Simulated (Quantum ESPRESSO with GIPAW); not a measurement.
**35Cl and 63Cu NMR of CuCl, calculated**

Wanted: NMR shieldings for each site of CuCl.

Calculated with Quantum ESPRESSO with GIPAW 8.0dev (patched build); DFT, PBEsol, plane-wave PAW (pslibrary 1.0.0 recipes), scalar-relativistic, GIPAW; a patched development version of the program.

### 1. Starting point

Symmetry: P6_3mc, No. 186, hexagonal system. The conventional cell has a = 3.910 Å, b = 3.910 Å, c = 6.420 Å, α = 90.00°, β = 90.00°, γ = 120.00°. Cu has 4 Cl at 2.39 to 2.40 Å nearest. Nearest to Cl lie 4 Cu at 2.39 to 2.40 Å. Farther neighbours and most contacts between anions are not listed.

The cell is an entry of the Crystallography Open Database; it need not be the form that is stable at ambient conditions.

This structure had its atoms relaxed beforehand (DFT, PBEsol, plane-wave PAW (pslibrary 1.0.0 recipes), Quantum ESPRESSO with GIPAW), starting from the database entry, since shieldings follow bond lengths closely.

### 2. Ground state

The shielding is a linear response of the occupied states, which this run provides. It is converged far beyond what an energy needs, since the response uses the wavefunctions themselves. No empty states are asked for: the response is solved without them. The mesh has a spacing of 0.15 Å⁻¹ at most. The PAW files were made with ld1.x from the pslibrary 1.0.0 recipes, with GIPAW reconstruction switched on.

Input file scf.in:

```
&control
  calculation = 'scf'
  prefix = 'x'
  outdir = './tmp/'
  pseudo_dir = './'
/
&system
  ibrav = 0
  nat = 4
  ntyp = 2
  ecutwfc = 55
  ecutrho = 330
  nbnd = 18
/
&electrons
  conv_thr = 1.0d-10
  mixing_beta = 0.7
  electron_maxstep = 100
/
ATOMIC_SPECIES
  Cu 63.546 Cu.pbesol-dn-kjpaw_psl.1.0.0-gipaw.UPF
  Cl 35.450 Cl.pbesol-n-kjpaw_psl.1.0.0-gipaw.UPF
CELL_PARAMETERS angstrom
  3.91000000 0.00000000 0.00000000
  -1.95500000 3.38615933 0.00000000
  0.00000000 0.00000000 6.42000000
ATOMIC_POSITIONS crystal
  Cu 0.66666667 0.33333333 0.50631733
  Cu 0.33333333 0.66666667 0.00631733
  Cl 0.66666667 0.33333333 0.87868267
  Cl 0.33333333 0.66666667 0.37868267
K_POINTS automatic
  13 13 7 0 0 0
```

On the command line:

```sh
mpirun -np 4 pw.x -nk 4 -in scf.in > scf.out
```

The log of the run:

```text
using ibrav=0 with symmetry is DISCOURAGED, use correct ibrav instead

     bravais-lattice index     =            0
     lattice parameter (alat)  =       7.3888  a.u.
     unit-cell volume          =     573.6088 (a.u.)^3
     number of atoms/cell      =            4
     number of atomic types    =            2
     number of electrons       =        36.00
     number of Kohn-Sham states=           18
     kinetic-energy cutoff     =      55.0000  Ry
     charge density cutoff     =     330.0000  Ry
     scf convergence threshold =      1.0E-10
     mixing beta               =       0.7000
     number of iterations used =            8  plain     mixing
     Exchange-correlation= SLA-PW-PSX-PSC
                           (   1   4  10   8   0   0   0)
[...]
Cu               11.00    63.54600     Cu( 1.00)
     Cl                7.00    35.45000     Cl( 1.00)

     12 Sym. Ops. (no inversion) found ( 6 have fractional translation)
[...]
number of k points=    84
[...]
Dense  grid:    58067 G-vectors     FFT dimensions: (  45,  45,  72)

     Smooth grid:    31647 G-vectors     FFT dimensions: (  36,  36,  60)

     Initial potential from superposition of free atoms

     starting charge      35.9996, renormalised to      36.0000
     Starting wfcs are   26 randomized atomic wfcs

     Self-consistent Calculation

     iteration #  1     ecut=    55.00 Ry     beta= 0.70
     Davidson diagonalization with overlap
     ethr =  1.00E-02,  avg # of iterations =  1.0

     Threshold (ethr) on eigenvalues was too large:
     Diagonalizing with lowered threshold

     Davidson diagonalization with overlap
     ethr =  3.66E-04,  avg # of iterations =  3.4

     total energy              =    -576.71411513 Ry
     estimated scf accuracy    <       0.08878202 Ry

     iteration #  2     ecut=    55.00 Ry     beta= 0.70
     Davidson diagonalization with overlap
     ethr =  2.47E-04,  avg # of iterations =  5.7

     total energy              =    -576.68234073 Ry
     estimated scf accuracy    <       0.49852997 Ry

     iteration #  3     ecut=    55.00 Ry     beta= 0.70
[...]
total energy              =    -576.76605284 Ry
     estimated scf accuracy    <       0.00101192 Ry

[...]
total energy              =    -576.76773643 Ry
[...]
iteration # 12     ecut=    55.00 Ry     beta= 0.70
     Davidson diagonalization with overlap
     ethr =  6.16E-12,  avg # of iterations =  1.9

     total energy              =    -576.76773643 Ry
     estimated scf accuracy    <          3.8E-10 Ry

     iteration # 13     ecut=    55.00 Ry     beta= 0.70
     Davidson diagonalization with overlap
     ethr =  1.05E-12,  avg # of iterations =  4.0

     End of self-consistent calculation
     [one-electron energies left out]

!    total energy              =    -576.76773643 Ry
     total all-electron energy =     -8457.938724 Ry
     estimated scf accuracy    <          1.6E-12 Ry

     The total energy is the sum of the following terms:
     one-electron contribution =    -133.65699475 Ry
     hartree contribution      =     102.28915525 Ry
     xc contribution           =    -109.76160042 Ry
     ewald contribution        =    -172.28886785 Ry
     one-center paw contrib.   =    -263.34942866 Ry

     convergence has been achieved in  13 iterations
[...]
JOB DONE.
```

It took 45 s on 4 MPI ranks of Arm Neoverse V2, shared host; peak memory 0.68 GiB.

It converged in 13 cycles to an estimated accuracy of 2e-12 Ry, on 84 irreducible k-points.

### 3. Magnetic response

The job finds the current that a weak uniform field induces (applied as a long wave, q_gipaw) and the field that this current makes at each nucleus. On atoms with p or d valence electrons much of the paramagnetic part arises close to the nucleus, where the PAW partial waves rebuild the true states. pawproj makes the reconstruction use the PAW data sets' own projectors.

Input file nmr.in:

```
&inputgipaw
  job = 'nmr'
  prefix = 'x'
  tmp_dir = './tmp/'
  restart_mode = 'from_scratch'
  verbosity = 'low'
  q_gipaw = 0.01
  spline_ps = .true.
  conv_threshold = 1.0d-11
  use_nmr_macroscopic_shape = .false.
  pawproj(1) = .true.
  pawproj(2) = .true.
/
```

On the command line:

```sh
mpirun -np 4 gipaw.x -in nmr.in > nmr.out
```

The log of the run:

```text
[banner, memory and clock lines left out]
[a note of our patched build left out]

     Parallelizing q-star over 1 images

     IMPORTANT: XC functional enforced from input :
     Exchange-correlation= PBESOL
                           (   1   4  10   8   0   0   0)
     Any further DFT definition will be discarded
     Please, verify this is what you really want

[...]
WARNING: some symmetry operations do not permute x, y and z, so the susceptibility and the shape term are
     wrong: all shieldings move alike (in wurtzite BN nosym gave 13 and 6 ppm more at 3 and 6 points an axis).
     Run pw.x with nosym, and raise the mesh until the susceptibility stays

     alpha_pv=     33.3213 eV

     spline_ps is .false., expect some extrapolation errors

     q-space interpolation up to    66.00 Rydberg

     GIPAW job: nmr
     NMR macroscopic correction: no
[...]
Computing the magnetic susceptibility     isolve=0    ethr=  0.1000E-10
     Starting from scratch
     k-point #    1 of    84      pool #  1    cpu time:       0.8
[...]
End of magnetic susceptibility calculation

     f-sum rule (1st term):
           -25.4675          0.0000         -0.0000
             0.0000        -25.4675          0.0000
             0.0000          0.0000        -25.4697

     f-sum rule (2nd term):
            -0.3070         -0.0000          0.0000
            -0.0000         -0.3070          0.0000
             0.0000          0.0000         -0.3046

     f-sum rule (should be   -25.7715):
           -25.7745          0.0000         -0.0000
             0.0000        -25.7745          0.0000
             0.0000          0.0000        -25.7743

[... susceptibilities left out ...]
     Contributions to the NMR chemical shifts: -------------------------------

     Macroscopic shape contribution in ppm:                    0.00
             0.0000          0.0000          0.0000
             0.0000          0.0000          0.0000
             0.0000          0.0000          0.0000

     Core contribution in ppm:

     Atom  1  Cu  pos: (  0.500000  0.288675  0.831345)  core sigma:        2187.60
     Atom  2  Cu  pos: ( -0.000000  0.577350  0.010373)  core sigma:        2187.60
     Atom  3  Cl  pos: (  0.500000  0.288675  1.442748)  core sigma:        1049.87
     Atom  4  Cl  pos: ( -0.000000  0.577350  0.621776)  core sigma:        1049.87

     Bare contribution in ppm:

     Atom  1  Cu  pos: (  0.500000  0.288675  0.831345)  bare sigma:           5.09
[...]
Atom  2  Cu  pos: ( -0.000000  0.577350  0.010373)  bare sigma:           5.09
[...]
Atom  3  Cl  pos: (  0.500000  0.288675  1.442748)  bare sigma:          75.48
[...]
Atom  4  Cl  pos: ( -0.000000  0.577350  0.621776)  bare sigma:          75.48
[...]
Diamagnetic contribution in ppm:

     Atom  1  Cu  pos: (  0.500000  0.288675  0.831345)  dia sigma:         189.51
[...]
Atom  2  Cu  pos: ( -0.000000  0.577350  0.010373)  dia sigma:         189.51
[...]
Atom  3  Cl  pos: (  0.500000  0.288675  1.442748)  dia sigma:          -8.02
[...]
Atom  4  Cl  pos: ( -0.000000  0.577350  0.621776)  dia sigma:          -8.02
[...]
Paramagnetic contribution in ppm:

     Atom  1  Cu  pos: (  0.500000  0.288675  0.831345)  para sigma:         703.43
[...]
Atom  2  Cu  pos: ( -0.000000  0.577350  0.010373)  para sigma:         703.43
[...]
Atom  3  Cl  pos: (  0.500000  0.288675  1.442748)  para sigma:        -324.33
[...]
Atom  4  Cl  pos: ( -0.000000  0.577350  0.621776)  para sigma:        -324.33
[...]
Paramagnetic US occ-occ contribution in ppm:

     Atom  1  Cu  pos: (  0.500000  0.288675  0.831345)  para_oo sigma:          -1.84
[...]
Atom  2  Cu  pos: ( -0.000000  0.577350  0.010373)  para_oo sigma:          -1.84
[...]
Atom  3  Cl  pos: (  0.500000  0.288675  1.442748)  para_oo sigma:           2.36
[...]
Atom  4  Cl  pos: ( -0.000000  0.577350  0.621776)  para_oo sigma:           2.36
[...]
Paramagnetic US L_R Q_R contribution in ppm:

     Atom  1  Cu  pos: (  0.500000  0.288675  0.831345)  para_lq sigma:       -2485.78
[...]
Atom  2  Cu  pos: ( -0.000000  0.577350  0.010373)  para_lq sigma:       -2485.78
[...]
Atom  3  Cl  pos: (  0.500000  0.288675  1.442748)  para_lq sigma:         198.04
[...]
Atom  4  Cl  pos: ( -0.000000  0.577350  0.621776)  para_lq sigma:         198.04
[...]
Total NMR chemical shifts in ppm: ---------------------------------------
     (adopting the Simpson convention for anisotropy and asymmetry)-----------

     Atom  1  Cu  pos: (  0.500000  0.288675  0.831345)  Total sigma:         598.00
           598.6875         -0.0000          0.0000
            -0.0000        598.6875         -0.0000
             0.0000         -0.0000        596.6305

     Cu      1    anisotropy:     -2.06    eta:    0.0000
[...]
Atom  2  Cu  pos: ( -0.000000  0.577350  0.010373)  Total sigma:         598.00
[... its tensor is left out ...]
     Atom  3  Cl  pos: (  0.500000  0.288675  1.442748)  Total sigma:         993.41
           987.4627          0.0000          0.0000
             0.0000        987.4627         -0.0000
             0.0000         -0.0000       1005.3104

     Cl      3    anisotropy:     17.85    eta:    0.0000
[...]
Atom  4  Cl  pos: ( -0.000000  0.577350  0.621776)  Total sigma:         993.41
[... its tensor is left out ...]
```

Wall time 12 min (4 MPI ranks); peak memory 0.36 GiB.

The f-sum rule is met to 0.0030 of 25.8 (0.01 %). Converged shieldings require that this miss be small, but a small miss does not prove them. gipaw.x warns that with these symmetry operations the susceptibility and the shape term are unreliable; the other terms are not touched.

From the symmetric part of each tensor, with principal values σ11 ≤ σ22 ≤ σ33: σ_iso is their mean, the span is σ33 − σ11 and the skew 3(σ_iso − σ22)/span. (gipaw.x prints an anisotropy in another convention.)

```
site  atom no.  atoms in cell  σ_iso (ppm)  span (ppm)   skew
  Cu         1              2          598           2  -1.00
  Cl         3              2        993.4        17.8   1.00
```

The macroscopic shape term is switched off. For a spherical sample the valence susceptibility of this run would add about 11 ppm to every site, a rough estimate, since the susceptibility converges slowly and lacks part of the PAW terms, above all in hexagonal and trigonal cells. Differences within the crystal don't depend on it, but shieldings of different compounds can't be compared to better than a few ppm without it.

An axis of order three or more runs through Cu and Cl, so two principal values coincide and the skew is ±1. In this run the largest span is that of Cl (site symmetry 3m), with principal values 987.5, 987.5 and 1005.3 ppm.

35Cl and 63Cu also have a quadrupolar coupling here. It is not given: on PAW files the efg job of this gipaw.x leaves out the augmentation charge of neighbouring atoms and can miss by tens of per cent.

### 4. From shieldings to shifts

Spectra are read against a reference compound, and shifts rise as shieldings fall. A slope other than one corrects for the functional's tendency to overstate or understate differences of shielding.

Reference lines, from the same functional and files: 35Cl: δ = (912.3 − σ) / 1.102, zero at aqueous Cl-, fitted to 4 measured values, from AlCl3, KCl, LiCl and NaCl, with a scatter of 2.9 ppm r.m.s. (this compound left out), with σ taken with the shape term of a sphere (10.7 ppm here). Kinds of site that fitted badly were split off after the misses were seen, so the scatter is that of the points kept.

Covalently bonded atoms count as neighbours within 1.18 times the sum of their radii. Otherwise a cation's neighbours lie within 1.2 times its shortest bond (1.3 for large cations, each anion's radius taken off where they differ), and an anion's are the cations that count it.

```
site  atom no.  atoms in cell  surroundings     bonds (Å)  δ_iso (ppm)
  Cu         1              2         CuCl4  2.39 to 2.40            -
  Cl         3              2  bound to Cu4  2.39 to 2.40        -83.3
```

### 5. Results

- 35Cl shift: -83.3 ppm
- 63Cu shielding without shape term: 598 ppm

In words: 35Cl has one site (bound to Cu4), with isotropic shift -83.3 ppm. No sound run at another cutoff or mesh is at hand, so convergence rests on the f-sum rule and on experience with these files. This build of gipaw.x prints that it is not audited and that its numbers are no references by themselves. It also reports spline_ps as false although the input sets it; why was not traced. The sphere term behind these shifts is unreliable in hexagonal and trigonal cells, by up to a few ppm.

[Banner, clock, file and message-heading lines were taken out of the pw.x and gipaw.x logs.]

[Logs are printed without paths, hosts, clocks, repeated set-up lines and the standing remarks that a program may print on its own settings, such as how far it seeks lower states.]

[Hosts, paths, dates, database ids (printed as entryN), source tags and the programs' standing remarks are cut or masked in the printed files.]

[Where no reference line passes its bar on scatter, no shift is given, so a measured shift of this compound may stand uncompared.]
